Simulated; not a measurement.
# ZrO2 (P2_1/c): Cu_Zr, q = −1, part 2 of 2

Aim: the structure, spin and electronic states of Cu_Zr in ZrO2 (P2_1/c) with charge −1. The model is a cell of 96 host atoms with 1 Zr taken out and 1 Cu put in.

Plane-wave PAW DFT, r2SCAN; relaxation and single points of a defect supercell at fixed charge in a uniform background.

So far: Set-up; Relaxation, r2SCAN.

### 3. Single point on the relaxed structure

Level of this step: plane-wave PAW DFT, r2SCAN; single point of a charged defect supercell on the structure relaxed with r2SCAN; PAW set soft_1.

The relaxed structure is kept and the sampling changed to a 2×2×2 shifted mesh. This run also reports how far each state near the gap is spread, and the spin density at the nuclei.

The sampling is now a 2×2×2 shifted mesh.

qm1_M2.point/input.yaml

```yaml
crystal:
  checkpoint: "../qm1_M2.relax.run"
  host: checkpoint
total_charge: -1
basis:
  ecutwfc: 500
  xc_grid: 2
hamiltonian:
  xc: r2scan
  pseudopotentials: { kind: paw, paw: { folder: soft_1 } }
kpoints:
  mp_grid: { grid: [2, 2, 2], shift: [0.5, 0.5, 0.5] }
magnetization:
  spin_polarized: true
  initial_magnetization: 2
  spin_locking: { lock_magnetization: hard }
scf:
  occupations: { method: fermi_dirac, width: 0.01 }
  max_iter: 60
output:
  forces: true
  eigenvalues: true
  charged_corrections:
    epsilon: [[5.41, 0.0, 0.17], [0.0, 5.46, 0.0], [0.17, 0.0, 5.06]]
    static_epsilon: [[24.57, 0.0, 1.56], [0.0, 22.75, 0.0], [1.56, 0.0, 17.9]]
    defect_position: [0.638072, 0.521056, 0.60488]
  eigenstates: { localisation: true }
  populations: true
  efg: {}
  band_densities: [{ bands: [v1, v1] }, { bands: [c1, c1] }]
  write_density: true
  write_potential: true
  volumetric_format: npy
checkpoint:
  read: "../qm1_M2.relax.run"
  write: "../qm1_M2.point.run"
  compress: false
  write_wavefunctions: false
  write_every: 100000
```

Started as:

```sh
dft run input.yaml --threads 5 --pin off --max-ram 37683MiB --backend cuda --events-out ev --progress --plain --runs-dir out
```

Numbers of over 12 decimals in the logs are rounded to 6 here.

Log:

```text
[...]
crystal.checkpoint: the structure is that of <dir>, a `relax` run, at its step 7: its result, under r2scan at a charge of -1 e; 96 atoms read, 1 with a starting moment; crystal.structure_sha256 for this input is
Zr: output.efg is read without spin–orbit coupling, which moves field gradients at and beside such atoms by some per cent and up to a factor of two; PAW files take it under magnetization.noncollinear and magnetization.spin_orbit
[...]
concurrent solve slots: 4 of 5 are kept, ahead of what memory takes: no pass of the eigensolver takes more rounds on 4
[...]
GPU FFT provider: cuFFT
GPU libraries: cuBLAS 13.8.2, cuFFT 12.4.0, cuSOLVER 12.3.4
Crystal: 96 atoms, lattice volume = 1132.759 Å³
Basis set: ecut = 500 eV, 28759 PW (Γ), exchange–correlation on 160×160×160 points (8 copies of the dense FFT grid, shifted against one another)
Bands: 485, of which v1, the nominal top of the filled ones, is band 388 counted from 1 (387 counted from 0)
Symmetry: 1 space group operations
[...]
k-points: 4 of 8 (time reversal used)
[...]
Stability of the state it starts from, as read at its close in the collinear treatment: not read, because the mixer in use, unlike msr1, does not test its closes by its own steps (another_mixer); its run was given moments
Starting moments: Σ|m| = 2 μB on 1 of 96 sites; this step starts from the density that it was given
[...]
GPU buffer pool allocated for 512000 grid points (all kernels)
[...]
SCF iter   5: F=-173238.265943 eV  HF=-173238.265943 eV  |F-HF|=2.83e-8  |Δ(HF+E_count)|=   1.72e-7  Δρ=1.56e-6 (↑1.47e-6 ↓1.56e-6)  dr2=5.83e-8  dr2_τ=1.01e-9  dr2_m=2.88e-9  M=2.000 μB ∫|m|=2.232 μB  ethr=1.29e-11  ⟨swp⟩=6.4  Hψ=22796  notcnv=0
SCF 1 converged in 5 iterations: F = -173238.265943 eV  dr2 = 5.83e-8
[...]
this state was not tested for a lower state beside it, because the mixer in use, unlike msr1, does not test its closes by its own steps (another_mixer; see scf.mixing.algorithm and scf.lower_state_search)
SCF converged after 5 iterations
Magnetization: 2.0000 μB (389.0000 up, 387.0000 down)
Absolute magnetization: 2.2322 μB (∫|ρ↑−ρ↓|, with the PAW one-centre terms)
[...]
Per-site moments (μB) at R_I (Å): [(-0.00216799, 0.848467), (-4.1944449965159266e-5, 0.845001), (0.000176753, 0.844321), [... 93 left out ...]
Free energy (F): -173238.265943 eV
[...]
Internal energy: -173238.265943 eV  (E = F + TS)
E sigma→0 (E₀):  -173238.265943 eV
Fermi energy:    10.500537 (↑ 11.992720, ↓ 10.500086) eV
[...]
--- Forces (eV/Å), atoms counted from 1 ---
  atom   1  Zr    -0.01672093    -0.00869882    -0.00491575
  atom   2  Zr    -0.00339476    -0.00450975     0.00750461
  [... 21 atoms left out ...]
  atom  24  O     -0.00806430    -0.00971921    -0.00874674
  [... 33 atoms left out ...]
  atom  58  O      0.00343206     0.00530393    -0.00383429
  [... 9 atoms left out ...]
  atom  68  O      0.00731704    -0.00232137     0.01405592
  [... 8 atoms left out ...]
  atom  77  O      0.00889102    -0.00053764     0.01183381
  [... 9 atoms left out ...]
  atom  87  Zr     0.00483182    -0.00503863    -0.00358547
  atom  88  Cu    -0.00148229     0.01166130     0.00286603
  [... 1 atom left out ...]
  atom  90  O      0.00320976     0.00701017     0.00170156
  atom  91  O      0.01231810     0.00614174    -0.01006767
  [... 1 atom left out ...]
  atom  93  O     -0.00193799    -0.00127216    -0.00465131
  [... 3 atoms left out ...]
  max |Σ_I F_I| component: 5.46e-4 eV/Å
--- PAW observables at the nuclei: V_zz in 10²¹ V/m², potentials from the cell's mean, atoms counted from 1 ---
  atom   1  Zr V_zz =    +5.413510   η = 0.1475   by run symmetry: allowed
            electrostatic potential = -5924.470783 V   contact ρ = 508398.922999 e/Å³   contact ρ_s (e/Å³): all electrons -0.096079, valence -0.099211
  [... 44 lines on atoms farther from the defect left out ...]
  atom  24  O  V_zz =    +6.768070   η = 0.3001   by run symmetry: allowed
[...]
atom  58  O  V_zz =    +4.784105   η = 0.2250   by run symmetry: allowed
[...]
atom  68  O  V_zz =    +2.941085   η = 0.4302   by run symmetry: allowed
[...]
atom  77  O  V_zz =    +7.404018   η = 0.3829   by run symmetry: allowed
[...]
atom  87  Zr V_zz =    -6.326781   η = 0.6849   by run symmetry: allowed
[...]
atom  88  Cu V_zz =    -1.564026   η = 0.6312   by run symmetry: allowed
[...]
atom  90  O  V_zz =    +8.072538   η = 0.2298   by run symmetry: allowed
[...]
atom  91  O  V_zz =    +3.535070   η = 0.0942   by run symmetry: allowed
[...]
atom  93  O  V_zz =    -3.603760   η = 0.2479   by run symmetry: allowed
[...]
F Makov-Payne    = n/a  (the rows are of the electrons' constant alone; dft place-levels tells what screens the charge)
[...]
--- Band table (eV; the first three rows and the last of 8) ---
[...]
[... further k-points left out ...]
--- Löwdin populations: 96 sites ---
  site symbol       q [e]    m [muB]
     0     Zr     10.4720    -0.0099
     1     Zr     10.4606    -0.0001
  [... 21 atoms left out ...]
    23      O      6.7471     0.2136
  [... 33 atoms left out ...]
    57      O      6.7742     0.1273
  [... 9 atoms left out ...]
    67      O      6.7858     0.0933
  [... 8 atoms left out ...]
    76      O      6.7099     0.2884
  [... 9 atoms left out ...]
    86     Zr     10.4662    -0.0023
    87     Cu     17.5063     0.8499
  [... 1 atom left out ...]
    89      O      6.7632     0.2038
    90      O      6.7930     0.1313
  [... 1 atom left out ...]
    92      O      6.7218     0.0039
  [... 3 atoms left out ...]
  spilling = 0.004267 (of n_electrons = 776.000000)
--- Band densities, each state counted as filled ---
  window                                       electrons  max residual (eV)  cut levels
  bands: [v1, v1]                    1.000000 + 1.000000             3.2e-5           0
  bands: [c1, c1]                    1.000000 + 1.000000             2.5e-5           0
```

Run time: 32 s. Hardware: 1 × NVIDIA H100 80GB HBM3 with 5 threads of AMD EPYC 7R13 (Zen 3), shared host; peak memory 4.1 GiB.

Reading the cycles: dr2 is the Hartree energy of the density residual (eV), the measure of convergence; HF is the Harris–Foulkes estimate of the energy, which meets the free energy F at convergence.

Under r2SCAN at a 2×2×2 shifted mesh the largest force component on this structure is 0.02 eV/Å.

States next to the filling edge at the first k-point, on the run's own zero (eigenstates.tsv). The participation number counts the atoms that a state is spread over, of 96; bands count from 0.

```tsv
spin	band	energy (eV)	occupation	participation	largest share on	share
down	381	9.557	1.00	39.4	O68	0.07
down	382	9.607	1.00	34.0	O24	0.08
down	383	9.638	1.00	22.1	O90	0.15
down	384	9.707	1.00	12.7	O93	0.24
down	385	9.800	1.00	26.5	O95	0.08
down	386	9.864	1.00	15.2	O90	0.20
down	387	11.131	0.00	3.7	Cu88	0.48
down	388	11.370	0.00	3.6	Cu88	0.49
down	389	14.159	0.00	55.5	Zr74	0.03
down	390	14.273	0.00	61.5	Zr63	0.03
down	391	14.359	0.00	60.6	Zr4	0.03
up	383	9.571	1.00	42.3	O90	0.05
up	384	9.659	1.00	17.4	O90	0.14
up	385	9.675	1.00	21.1	O93	0.16
up	386	9.750	1.00	26.7	O24	0.11
up	387	9.798	1.00	32.5	O90	0.09
up	388	9.842	1.00	29.7	Cu88	0.07
up	389	14.153	0.00	55.7	Zr74	0.03
up	390	14.269	0.00	61.4	Zr63	0.03
up	391	14.356	0.00	60.8	Zr4	0.03
up	392	14.456	0.00	46.6	Zr27	0.05
up	393	14.510	0.00	44.8	Zr74	0.05
```

Under r2SCAN at the first k-point of a 2×2×2 shifted mesh, the highest filled state is spin down, spread over 15 of 96 atoms, and the lowest empty one, 1.27 eV above it, is spin down, spread over 4 of 96 atoms.

Löwdin populations of the atoms near the centre, and their excess over far atoms of the same element, which can also hold differences between inequivalent host sites (the log counts sites from 0):

```tsv
atom	distance from the centre (Å)	electrons	excess
Cu88	0.29	17.506	-
O90	1.94	6.763	0.028
O91	2.09	6.793	0.058
O24	2.10	6.747	0.012
O68	2.11	6.786	0.051
O77	2.19	6.710	-0.025
O58	2.23	6.774	0.039
O93	2.53	6.722	-0.013
```

The largest moments in the atoms' spheres: Cu88 0.99, O77 0.23, O24 0.17, O90 0.17, O91 0.11, O58 0.11 μB.

Isotropic hyperfine couplings from the contact spin densities (Fermi contact term with core polarisation, no dipolar part), the largest:

```tsv
atom	isotope	distance from the centre (Å)	contact spin density (e/Å³)	A (MHz)
Cu88	63Cu	0.29	-2.21	-194.0
O24	17O	2.10	0.745	-33.4
O90	17O	1.94	0.708	-31.8
O77	17O	2.19	0.679	-30.5
O58	17O	2.23	0.534	-24.0
O91	17O	2.09	0.428	-19.2
O68	17O	2.11	0.343	-15.4
Zr14	91Zr	3.93	0.383	-11.8
Zr38	91Zr	3.84	0.101	-3.1
Zr1	91Zr	3.38	-0.0961	3.0
```

Spin density in the ab plane at fractional z = 0.605, through the centre, with atoms of Zr and O and Cu within 0.45 Å of it.

Ten even steps from '0' (0.0 e/Å³) to '9' (2.0 e/Å³), each cell a mean:
```
00000000000000000000000000000
00000000000000000000000000000
00000000000000000000000000000
00000000000000000000000000000
00000000000000000000000000000
00000000000000000000000000000
00000000000000000000000000000
00000000000000000000000000000
00000000000000000000000000000
00000000000000000000000000000
00000000000000000231000000000
00000000000000000493000000000
00000000000000000121000000000
00000000000000100000000000000
00000000000000000000000000000
00000000000000000000000000000
00000000000000000000000000000
00000000000000000000000000000
00000000000000000000000000000
00000000000000000000000000000
00000000000000000000000000000
00000000000000000000000000000
00000000000000000000000000000
00000000000000000000000000000
```
Columns run along a (10.3 Å), rows up along b (10.5 Å). Atoms in or near the plane, at fractional coordinates: Zr at (0.36, 0.27), Zr at (0.14, 0.02), O at (0.46, 0.42), Zr at (0.37, 0.77), Zr at (0.14, 0.52), O at (0.47, 0.92), Zr at (0.86, 0.28), Zr at (0.64, 0.02), O at (0.97, 0.42), Zr at (0.86, 0.77), Cu at (0.62, 0.51), O at (0.97, 0.91).

Electrostatic potential energy in the ab plane at fractional z = 0.605, through the centre, with atoms of Zr and O and Cu within 0.45 Å of it. With pseudopotentials it is smooth inside the atoms' cores, unlike the true potential.

Ten even steps from '0' (-46 eV) to '9' (17 eV), each cell a mean:
```
77410268999987686211478999986
48765789999963368766789999843
59998999988864479999999888853
99999999865577899999998755788
99999998621147999999987311379
99999998510026999999986200268
99999998631247999999987422479
88999999876689978999998766789
88888889999999988999999999999
98643578999999998777999999999
96200048999999996212699999999
86100037999999984000589999999
77411268999987786213799999976
48766789999953378778999999843
59999999988864489999999888753
99999998754578999999998644678
99999998520148999999986201379
99999997410037999999986200268
99999998632368999999987533589
88999999877789878999998877899
88888899999999988888899999999
98643578999999997533689999999
96200158999999984100268999999
86100047999999984000158999999
```
Columns run along a (10.3 Å; values clipped at the 3rd and 97th percentile), rows up along b (10.5 Å). Atoms in or near the plane, at fractional coordinates: Zr at (0.36, 0.27), Zr at (0.14, 0.02), O at (0.46, 0.42), Zr at (0.37, 0.77), Zr at (0.14, 0.52), O at (0.47, 0.92), Zr at (0.86, 0.28), Zr at (0.64, 0.02), O at (0.97, 0.42), Zr at (0.86, 0.77), Cu at (0.62, 0.51), O at (0.97, 0.91).

Valence density in the ab plane at fractional z = 0.605, through the centre, with atoms of Zr and O and Cu within 0.45 Å of it. It is the smooth field of the valence electrons, not physical close to the nuclei.

Values in e/Å³, 13 rows by 16 columns, each cell a mean:
```
 1  1  2  1  0  0  1  3  1  1  2  1  0  0  1  3
 1  0  0  0  0  0  1  3  1  0  0  0  0  0  1  3
 0  0  0  0  0  2  2  0  0  0  0  0  1  3  2  0
 0  0  0  0  0  2  2  0  0  0  0  0  1  2  1  0
 1  0  0  0  0  0  0  0  1  1  0  0  0  0  0  0
 0  2  3  1  0  0  0  0  0  3  5  0  0  0  0  0
 1  2  4  1  0  0  0  1  1  7 14  1  0  0  0  1
 2  0  0  0  0  0  1  4  1  0  0  0  0  0  1  4
 0  0  0  0  0  1  1  1  0  0  0  0  0  2  1  1
 0  0  0  0  1  3  2  0  0  0  0  0  1  3  2  0
 1  0  0  0  0  1  0  0  1  0  0  0  0  1  0  0
 0  1  1  0  0  0  0  0  0  1  1  0  0  0  0  0
 0  3  4  2  0  0  0  0  0  3  4  2  0  0  0  0
```
Columns run along a (10.3 Å), rows up along b (10.5 Å). Atoms in or near the plane, at fractional coordinates: Zr at (0.36, 0.27), Zr at (0.14, 0.02), O at (0.46, 0.42), Zr at (0.37, 0.77), Zr at (0.14, 0.52), O at (0.47, 0.92), Zr at (0.86, 0.28), Zr at (0.64, 0.02), O at (0.97, 0.42), Zr at (0.86, 0.77), Cu at (0.62, 0.51), O at (0.97, 0.91).

From the caveats of place-levels on the r2SCAN run of this state at a 2×2×2 shifted mesh, each cut to its opening words:

- charge −1 (2 μB): it parts from the run at its places by a charge that spreads by about 3.4 Å along one vector (1.8 Å or more is wide), by its potential at epsilon [[5.41, 0, [...]
- charge −1 (2 μB): its displacements don't fall off away from the defect: farther atoms stand 0.019 Å off the host's places
- charge −1 (2 μB): flagged: stability check not made

### 4. Results

```
charge                                                                 : −1
total moment                                                           : 2.00 μB, locked in the input
energy gained in the first finished relaxation of this state as set up : 2.60 eV, from the randomly displaced start
largest displacement from the ideal sites                              : 0.28 Å
neighbours of Cu88                                                     : O 1.93, O 1.97, O 2.04, O 2.11, O 2.13, O 2.26 Å
correction by place-levels, image charge and alignment (r2SCAN)        : 0.21 eV
move of Cu88 off its site                                              : 0.28 Å
highest filled state at the first k-point                              : spin down, spread over 15 of 96 atoms
lowest empty state at the first k-point                                : 1.27 eV above it, spin down, spread over 4 of 96 atoms
largest moment in an atom's sphere                                     : 0.99 μB on Cu88
largest contact hyperfine coupling                                     : -194 MHz (63Cu, Cu88)
```

At charge −1 the cell relaxes by 2.60 eV from its start (a figure that depends in part on that start) in its first finished relaxation; after the last one (r2SCAN) atoms stand up to 0.28 Å from the ideal sites; at the first k-point the highest filled state is spread over 15 of 96 atoms and the lowest empty one lies 1.27 eV above it. place-levels (r2SCAN) holds charge −1 at 2 μB (lowest) and 0 μB (0.48 eV over the lowest), and puts (0/−1) at 0.17 eV and (−1/−2) at 1.43 eV above the valence top, with a gap of 4.16 eV. The energy fell by 2.602 eV from the randomly displaced start; against the sites as typed, Cu88 ends farthest off, by 0.28 Å, once the mean shift is taken out. Against a neutral run at the same places, place-levels reads the difference in charge as wide (3.36 Å where it is widest against the cell, wide from 1.81 Å); the carrier so read can be that of either run. Keep in mind: r2SCAN makes the gap too small and tends to spread out bound carriers.

[Logs are printed without paths, hosts, clocks, repeated set-up lines and the standing remarks that a program may print on its own settings, such as how far it seeks lower states.]

[Hosts, paths, dates, database ids (printed as entryN), source tags and the programs' standing remarks are cut or masked in the printed files.]

[A defect's name tells the site on which it was built; relaxed atoms can leave that site.]

[For some hosts the program warned that the k-mesh of the response run may be too coarse for force constants and the static dielectric constant; such warnings are not shown here.]
